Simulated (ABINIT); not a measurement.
## A GW run on LiNbO3 (R3c) in ABINIT, with inputs changed

A base run on LiNbO3 (R3c), then changed inputs.

Program: ABINIT 10.8.3. Level of theory: PBE and many-body steps on it, plane waves. Results are calculated unless marked as measured.

**1. Starting point**

Symmetry: R3c, No. 161, trigonal system. Conventional cell: a = 5.152 Å, b = 5.152 Å, c = 13.869 Å, α = 90.00°, β = 90.00°, γ = 120.00°. Li has 6 O at 2.07 to 2.24 Å nearest. Nb has 6 O at 1.88 to 2.13 Å nearest. Nearest to O lie 2 Nb at 1.88 to 2.13 Å and 2 Li at 2.07 to 2.24 Å. Farther neighbours and most contacts between anions are not listed.

The cell and positions come from the Crystallography Open Database and are kept as given unless a step says otherwise.

**2. Screening, 4×4×4 mesh, 135 bands, screening to 108.8 eV**

This step: ABINIT 10.8.3; RPA screening on PBE, plane waves, norm-conserving pseudopotentials.

The RPA dielectric matrix is built and inverted for each q.

The input, run.abi:

```
acell 3*1.0 Angstrom
rprim 
  2.575800000019 1.487138823389 4.623000000000
  -2.575800000018 1.487138823389 4.623000000000
  0.000000000000 -2.974277646779 4.623000000000
ntypat 3
znucl 3 41 8
natom 10
typat 1 1 2 2 3 3 3 3 3 3
xred 
  0.281500000000 0.281500000000 0.281500000000
  0.781500000000 0.781500000000 0.781500000000
  0.000055000000 0.000055000000 0.000055000000
  0.500055000000 0.500055000000 0.500055000000
  0.112310000000 0.358360000000 0.719590000000
  0.719590000000 0.112310000000 0.358360000000
  0.358360000000 0.719590000000 0.112310000000
  0.219590000000 0.858360000000 0.612310000000
  0.858360000000 0.612310000000 0.219590000000
  0.612310000000 0.219590000000 0.858360000000
pp_dirpath "pseudos"
pseudos "Li.upf, Nb.upf, O.upf"
ecut 37
ngkpt 4 4 4
nshiftk 1
shiftk 0 0 0
kptopt 1
chksymbreak 0
istwfk *1
occopt 1
irdwfk 1
optdriver 3
nband 135
ecuteps 4
inclvkb 2
awtr 1
symchi 1
indata_prefix "in"
outdata_prefix "out"
tmpdata_prefix "tmp"
```

Launch:

```
$ OMP_NUM_THREADS=1 mpirun -n 16 abinit run.abi > log
```

What it wrote:

```text
.Version 10.8.3 of ABINIT. v10.8.2 released Aug 2026.

 Symmetries : space group R3 c (#161); Bravais hR (rhombohedral)
[... echo of the input left out ...]
== DATASET  1 ==================================================================
-   mpi_nproc: 16, omp_nthreads: 1 (-1 if OMP is not activated)

--- !DatasetInfo
iteration_state: {dtset: 1, }
dimensions: {natom: 10, nkpt: 13, mband: 135, nsppol: 1, nspinor: 1, nspden: 1, mpw: 7739, }
cutoff_energies: {ecut:  37.0, pawecutdg:  -1.0, }
electrons: {nelect:   6.80000000E+01, charge:   0.00000000E+00, occopt:   1.00000000E+00, tsmear:   1.00000000E-02, }

 SCREENING: Calculation of the susceptibility and dielectric matrices

 Based on a program developped by R.W. Godby, V. Olevano, G. Onida, and L. Reining.
 Incorporated in ABINIT by V. Olevano, G.-M. Rignanese, and M. Torrent.
.Using double precision arithmetic ; gwpc =  8

[... cell and pseudopotentials left out ...]
--------------------------------------------------------------------------------

 ==== K-mesh for the wavefunctions ====
 Number of points in the irreducible wedge :    13
[... list of points left out ...]
 Together with  6 symmetry operations and time-reversal symmetry
 yields    64 points in the full Brillouin Zone.

 ==== Q-mesh for the screening function ====
 Number of points in the irreducible wedge :    13
[... list of points left out ...]
 Together with  6 symmetry operations and time-reversal symmetry
 yields    64 points in the full Brillouin Zone.

 setmesh: FFT mesh size selected  =    40x   40x   40
          total number of points  =        64000

 vcoul_init : cutoff-mode = AUXILIARY_FUNCTION
 q-points for optical limit:   1
     1)      0.000010    0.000020    0.000030

- screening: taking advantage of time-reversal symmetry
- Maximum band index for partially occupied states nbvw = 34
- Remaining bands to be divided among processors   nbcw = 101
- Number of bands treated by each node ~6

 Number of electrons calculated from density =   68.0000; Expected =   68.0000
 average of density, n =  0.094836
 r_s =    1.3603
 omega_plasma =   29.7059 [eV]

 calculating chi0 at frequencies [eV] :
  1    0.000000E+00    0.000000E+00
  2    0.000000E+00    2.970588E+01

--------------------------------------------------------------------------------
  q-point number  1        q = ( 0.000000, 0.000000, 0.000000) [r.l.u.]
--------------------------------------------------------------------------------
[... chi0 elements left out ...]
 For q-point:  0.000010 0.000020 0.000030
  dielectric constant =   5.0258
  dielectric constant without local fields =   5.6061

  Average fulfillment of the sum rule on Im[epsilon] for q-point    1 :     54.40  [%]
[... wings left out ...]
  q-point number  2        q = ( 0.250000, 0.000000, 0.000000) [r.l.u.]
--------------------------------------------------------------------------------
[... chi0 elements left out ...]
  Average fulfillment of the sum rule on Im[epsilon] for q-point    2 :     65.94  [%]

 [... 11 further q-points ...]
```

Elapsed: 6.9 min, on 16 MPI ranks of Arm Neoverse N1, shared host; peak memory 11 GiB.

This step gave:

- ε∞ with local fields, on this mesh, along the program's q direction: 5.026
- the same without local fields: 5.606
- plasma frequency: 29.71 eV
- plane waves in the screening matrix: 283

Local fields lower ε∞ by 10 %.

**3. Base**

The self-energy is evaluated for the states that the input lists, and the levels follow from it, in one-shot runs by the linearised quasiparticle equation.

This step: G0W0 on PBE, plane waves, norm-conserving pseudopotentials.

Edit run.abi of step 2 so:

```diff
@@ -31,8 +31,17 @@
 irdwfk 1
-optdriver 3
+optdriver 4
 nband 135
+gwcalctyp 0
+ecutsigx 37
+symsigma 1
+nkptgw 2
+kptgw 
+  0.0000000000 0.0000000000 0.0000000000
+  0.5000000000 0.2500000000 0.0000000000
+bdgw 
+  33 36
+  33 36
 ecuteps 4
-inclvkb 2
-awtr 1
-symchi 1
+irdscr 1
+ppmodel 1
 indata_prefix "in"
```

What it wrote:

```text
.Version 10.8.3 of ABINIT. v10.8.2 released Aug 2026.

 Symmetries : space group R3 c (#161); Bravais hR (rhombohedral)
[... echo of the input left out ...]
== DATASET  1 ==================================================================
-   mpi_nproc: 16, omp_nthreads: 1 (-1 if OMP is not activated)

--- !DatasetInfo
iteration_state: {dtset: 1, }
dimensions: {natom: 10, nkpt: 13, mband: 135, nsppol: 1, nspinor: 1, nspden: 1, mpw: 7739, }
cutoff_energies: {ecut:  37.0, pawecutdg:  -1.0, }
electrons: {nelect:   6.80000000E+01, charge:   0.00000000E+00, occopt:   1.00000000E+00, tsmear:   1.00000000E-02, }

 SIGMA: Calculation of the GW corrections

 Based on a program developped by R.W. Godby, V. Olevano, G. Onida, and L. Reining.
 Incorporated in ABINIT by V. Olevano, G.-M. Rignanese, and M. Torrent.
.Using double precision arithmetic ; gwpc =  8

[... cell and pseudopotentials left out ...]
--------------------------------------------------------------------------------

 ==== K-mesh for the wavefunctions ====
 Number of points in the irreducible wedge :    13
[... list of points left out ...]
 Together with  6 symmetry operations and time-reversal symmetry
 yields    64 points in the full Brillouin Zone.

 ==== Q-mesh for screening function ====
 Number of points in the irreducible wedge :    13
[... list of points left out ...]
 Together with  6 symmetry operations and time-reversal symmetry
 yields    64 points in the full Brillouin Zone.

 vcoul_init : cutoff-mode = AUXILIARY_FUNCTION
 q-points for optical limit:   1
     1)      0.000010    0.000020    0.000030
 setmesh: FFT mesh size selected  =    60x   60x   60
          total number of points  =       216000

 Number of electrons calculated from density =   68.0000; Expected =   68.0000
 average of density, n =  0.094836
 r_s =    1.3603
 omega_plasma =   29.7059 [eV]

 === KS Band Gaps ===
  >>>> For spin  1
   Minimum direct gap =   3.6183 [eV], located at k-point      :   0.0000  0.0000  0.0000
   Fundamental gap    =   3.6160 [eV], Top of valence bands at :   0.0000  0.0000  0.0000
                                       Bottom of conduction at :   0.5000  0.2500  0.0000
 SIGMA fundamental parameters:
 PLASMON POLE MODEL  1
 number of plane-waves for SigmaX                 7739
 number of plane-waves for SigmaC and W            283
 number of plane-waves for wavefunctions          7739
 number of bands                                   135
 number of independent spin polarizations            1
 number of spinorial components                      1
 number of k-points in IBZ                          13
 number of q-points in IBZ                          13
 number of symmetry operations                       6
 number of k-points in BZ                           64
 number of q-points in BZ                           64
 number of frequencies for dSigma/dE                 9
 frequency step for dSigma/dE [eV]                0.25
 number of omega for Sigma on real axis              0
 max omega for Sigma on real axis  [eV]           0.00
 zcut for avoiding poles [eV]                     0.10

 EPSILON^-1 parameters (SCR file):
 dimension of the eps^-1 matrix on file            283
 dimension of the eps^-1 matrix used               283
 number of plane-waves for wavefunctions          7739
 number of bands                                   135
 number of q-points in IBZ                          13
 number of frequencies                               2
 number of real frequencies                          1
 number of imag frequencies                          1

 matrix elements of self-energy operator (all in [eV])

 Perturbative Calculation

--- !SelfEnergy_ee
iteration_state: {dtset: 1, }
kpoint     : [   0.000,    0.000,    0.000, ]
spin       : 1
KS_gap     :    3.618
QP_gap     :    5.227
Delta_QP_KS:    1.609
data: !SigmaeeData |
     Band     E0 <VxcDFT>   SigX SigC(E0)      Z dSigC/dE  Sig(E)    E-E0       E
       33   4.475 -19.865 -24.865   4.964   0.776  -0.289 -19.893  -0.028   4.447
       34   4.475 -19.865 -24.865   4.964   0.776  -0.289 -19.893  -0.028   4.447
       35   8.093 -17.114 -11.382  -3.790   0.814  -0.229 -15.533   1.581   9.674
       36   8.093 -17.114 -11.382  -3.790   0.814  -0.229 -15.533   1.581   9.674

--- !SelfEnergy_ee
iteration_state: {dtset: 1, }
kpoint     : [   0.500,    0.250,    0.000, ]
spin       : 1
KS_gap     :    3.727
QP_gap     :    5.355
Delta_QP_KS:    1.628
data: !SigmaeeData |
     Band     E0 <VxcDFT>   SigX SigC(E0)      Z dSigC/dE  Sig(E)    E-E0       E
       33   4.173 -19.692 -24.669   4.884   0.778  -0.285 -19.765  -0.073   4.100
       34   4.364 -19.756 -24.822   4.990   0.776  -0.288 -19.815  -0.059   4.305
       35   8.091 -17.056 -11.284  -3.846   0.815  -0.228 -15.487   1.569   9.660
       36   8.569 -17.473 -11.697  -3.768   0.809  -0.236 -15.849   1.624  10.193

== END DATASET(S) ==============================================================
================================================================================

 -outvars: echo values of variables after computation  --------
           etotal      0.0000000000E+00
            nband         135
             nkpt          13
          spgroup         161
 [... the other variables as echoed above ...]

 Calculation completed.
```

It took 34 s on 16 MPI ranks; peak memory 5.6 GiB.

This step gave:

* G0W0 gap on the points computed: 5.213 eV
* starting gap on the mesh: 3.616 eV
* k of the valence top: 0, 0, 0
* k of the conduction bottom: 0.5, 0.25, 0
* Z at the valence top: 0.776
* Z at the conduction bottom: 0.815
* least direct G0W0 gap on the computed points: 5.227 eV

The gap on the mesh goes from 3.62 eV to 5.21 eV, a correction of +1.60 eV.

**4. Smaller part of the screening matrix**

Edit run.abi of step 3 so:

```diff
@@ -43,3 +43,3 @@
   33 36
-ecuteps 4
+ecuteps 2
 irdscr 1
```

What it wrote:

```text
.Version 10.8.3 of ABINIT. v10.8.2 released Aug 2026.

 Symmetries : space group R3 c (#161); Bravais hR (rhombohedral)
[... echo of the input left out ...]
== DATASET  1 ==================================================================
-   mpi_nproc: 16, omp_nthreads: 1 (-1 if OMP is not activated)

--- !DatasetInfo
iteration_state: {dtset: 1, }
dimensions: {natom: 10, nkpt: 13, mband: 135, nsppol: 1, nspinor: 1, nspden: 1, mpw: 7739, }
cutoff_energies: {ecut:  37.0, pawecutdg:  -1.0, }
electrons: {nelect:   6.80000000E+01, charge:   0.00000000E+00, occopt:   1.00000000E+00, tsmear:   1.00000000E-02, }

 SIGMA: Calculation of the GW corrections

 Based on a program developped by R.W. Godby, V. Olevano, G. Onida, and L. Reining.
 Incorporated in ABINIT by V. Olevano, G.-M. Rignanese, and M. Torrent.
.Using double precision arithmetic ; gwpc =  8

[... cell and pseudopotentials left out ...]
--------------------------------------------------------------------------------

 ==== K-mesh for the wavefunctions ====
 Number of points in the irreducible wedge :    13
[... list of points left out ...]
 Together with  6 symmetry operations and time-reversal symmetry
 yields    64 points in the full Brillouin Zone.

 ==== Q-mesh for screening function ====
 Number of points in the irreducible wedge :    13
[... list of points left out ...]
 Together with  6 symmetry operations and time-reversal symmetry
 yields    64 points in the full Brillouin Zone.

 vcoul_init : cutoff-mode = AUXILIARY_FUNCTION
 q-points for optical limit:   1
     1)      0.000010    0.000020    0.000030
 setmesh: FFT mesh size selected  =    60x   60x   60
          total number of points  =       216000

 Number of electrons calculated from density =   68.0000; Expected =   68.0000
[...]
number of omega for Sigma on real axis              0
 max omega for Sigma on real axis  [eV]           0.00
 zcut for avoiding poles [eV]                     0.10

 EPSILON^-1 parameters (SCR file):
 dimension of the eps^-1 matrix on file            283
 dimension of the eps^-1 matrix used               101
 number of plane-waves for wavefunctions          7739
 number of bands                                   135
 number of q-points in IBZ                          13
 number of frequencies                               2
 number of real frequencies                          1
 number of imag frequencies                          1

 matrix elements of self-energy operator (all in [eV])

 Perturbative Calculation

--- !SelfEnergy_ee
iteration_state: {dtset: 1, }
kpoint     : [   0.000,    0.000,    0.000, ]
spin       : 1
KS_gap     :    3.618
QP_gap     :    5.466
Delta_QP_KS:    1.847
data: !SigmaeeData |
     Band     E0 <VxcDFT>   SigX SigC(E0)      Z dSigC/dE  Sig(E)    E-E0       E
       33   4.475 -19.865 -24.865   4.607   0.796  -0.257 -20.178  -0.312   4.163
       34   4.475 -19.865 -24.865   4.607   0.796  -0.257 -20.178  -0.312   4.163
       35   8.093 -17.114 -11.382  -3.862   0.821  -0.219 -15.579   1.535   9.628
[...]
--- !SelfEnergy_ee
iteration_state: {dtset: 1, }
kpoint     : [   0.500,    0.250,    0.000, ]
spin       : 1
KS_gap     :    3.727
QP_gap     :    5.588
Delta_QP_KS:    1.862
data: !SigmaeeData |
     Band     E0 <VxcDFT>   SigX SigC(E0)      Z dSigC/dE  Sig(E)    E-E0       E
[...]
35   8.091 -17.056 -11.284  -3.917   0.821  -0.218 -15.533   1.523   9.615
       36   8.569 -17.473 -11.697  -3.856   0.817  -0.224 -15.904   1.569  10.137

== END DATASET(S) ==============================================================
================================================================================

 -outvars: echo values of variables after computation  --------
           etotal      0.0000000000E+00
            nband         135
             nkpt          13
          spgroup         161
 [... the other variables as echoed above ...]

 Calculation completed.
```

The job ended after 18 s (16 MPI ranks; peak memory 4.7 GiB; 4.7 min of CPU time).

Numbers from this step:

* G0W0 gap on the points computed: 5.452 eV
* starting gap on the mesh: 3.616 eV
* k of the valence top: 0, 0, 0
* k of the conduction bottom: 0.5, 0.25, 0
* Z at the valence top: 0.796
* Z at the conduction bottom: 0.821
* least direct G0W0 gap on the computed points: 5.465 eV

**5. No symmetry in the self-energy**

Edit run.abi of step 4 so:

```diff
@@ -35,3 +35,3 @@
 ecutsigx 37
-symsigma 1
+symsigma 0
 nkptgw 2
@@ -43,3 +43,3 @@
   33 36
-ecuteps 2
+ecuteps 4
 irdscr 1
```

What it wrote:

```text
.Version 10.8.3 of ABINIT. v10.8.2 released Aug 2026.

 Symmetries : space group R3 c (#161); Bravais hR (rhombohedral)
[... echo of the input left out ...]
== DATASET  1 ==================================================================
-   mpi_nproc: 16, omp_nthreads: 1 (-1 if OMP is not activated)

--- !DatasetInfo
iteration_state: {dtset: 1, }
dimensions: {natom: 10, nkpt: 13, mband: 135, nsppol: 1, nspinor: 1, nspden: 1, mpw: 7739, }
cutoff_energies: {ecut:  37.0, pawecutdg:  -1.0, }
[...]
Band     E0 <VxcDFT>   SigX SigC(E0)      Z dSigC/dE  Sig(E)    E-E0       E
[...]
35   8.091 -17.056 -11.284  -3.846   0.815  -0.228 -15.487   1.569   9.660
       36   8.569 -17.473 -11.697  -3.768   0.809  -0.236 -15.849   1.624  10.193

== END DATASET(S) ==============================================================
================================================================================

 -outvars: echo values of variables after computation  --------
           etotal      0.0000000000E+00
            nband         135
             nkpt          13
          spgroup         161
 [... the other variables as echoed above ...]

 Calculation completed.
```

The job ended after 53 s (16 MPI ranks; peak memory 5.6 GiB).

Numbers from this step:

```yaml
g0w0_gap_on_the_points_computed: 5.213 eV
starting_gap_on_the_mesh: 3.616 eV
k_of_the_valence_top: 0, 0, 0
k_of_the_conduction_bottom: 0.5, 0.25, 0
least_direct_g0w0_gap_on_the_computed_points: 5.227 eV
```

Against G0W0 in ABINIT (4×4×4 mesh, 135 bands, screening to 108.8 eV, Godby-Needs plasmon pole), the gap moves by +0.000 eV.

**6. Broadening of the poles**

Edit run.abi of step 5 so:

```diff
@@ -35,3 +35,3 @@
 ecutsigx 37
-symsigma 0
+symsigma 1
 nkptgw 2
@@ -46,2 +46,3 @@
 ppmodel 1
+zcut 0.01 eV
 indata_prefix "in"
```

What it wrote:

```text
.Version 10.8.3 of ABINIT. v10.8.2 released Aug 2026.

 Symmetries : space group R3 c (#161); Bravais hR (rhombohedral)
[... echo of the input left out ...]
== DATASET  1 ==================================================================
-   mpi_nproc: 16, omp_nthreads: 1 (-1 if OMP is not activated)

--- !DatasetInfo
iteration_state: {dtset: 1, }
dimensions: {natom: 10, nkpt: 13, mband: 135, nsppol: 1, nspinor: 1, nspden: 1, mpw: 7739, }
cutoff_energies: {ecut:  37.0, pawecutdg:  -1.0, }
[...]
Band     E0 <VxcDFT>   SigX SigC(E0)      Z dSigC/dE  Sig(E)    E-E0       E
[...]
35   8.091 -17.056 -11.284  -3.846   0.815  -0.227 -15.487   1.569   9.660
       36   8.569 -17.473 -11.697  -3.769   0.810  -0.234 -15.846   1.626  10.195

== END DATASET(S) ==============================================================
================================================================================

 -outvars: echo values of variables after computation  --------
           etotal      0.0000000000E+00
            nband         135
             nkpt          13
          spgroup         161
 [... the other variables as echoed above ...]

 Calculation completed.
```

Elapsed: 34 s, on 16 MPI ranks; peak memory 5.6 GiB.

Numbers from this step:

| Item | Value |
| --- | --- |
| G0W0 gap on the points computed | 5.213 eV |
| starting gap on the mesh | 3.616 eV |
| k of the valence top | 0, 0, 0 |
| k of the conduction bottom | 0.5, 0.25, 0 |
| least direct G0W0 gap on the computed points | 5.227 eV |

Against G0W0 in ABINIT (4×4×4 mesh, 135 bands, screening to 108.8 eV, Godby-Needs plasmon pole), the gap moves by +0.000 eV.

[end of part 1 of 2]

[Paths, hosts, dates, memory and timing lines, banners, echoed tables and standing remarks are left out of the program output.]

[Logs are printed without paths, hosts, clocks, repeated set-up lines and the standing remarks that a program may print on its own settings, such as how far it seeks lower states.]

[Runs of the session that timed out or met a known fault of the program may be left out.]

[Hosts, paths, dates, database ids (printed as entryN), source tags and the programs' standing remarks are cut or masked in the printed files.]

[G0W0 gaps are taken among the corrected bands and points alone; a level outside them can change the order at an edge.]

[Where the unnamed code stands beside ABINIT at settings called matched, ABINIT's density can come from a denser mesh and the files from another edition; pairs whose starting gaps differed by over 0.03 eV were left out, so agreement reads better than it is.]
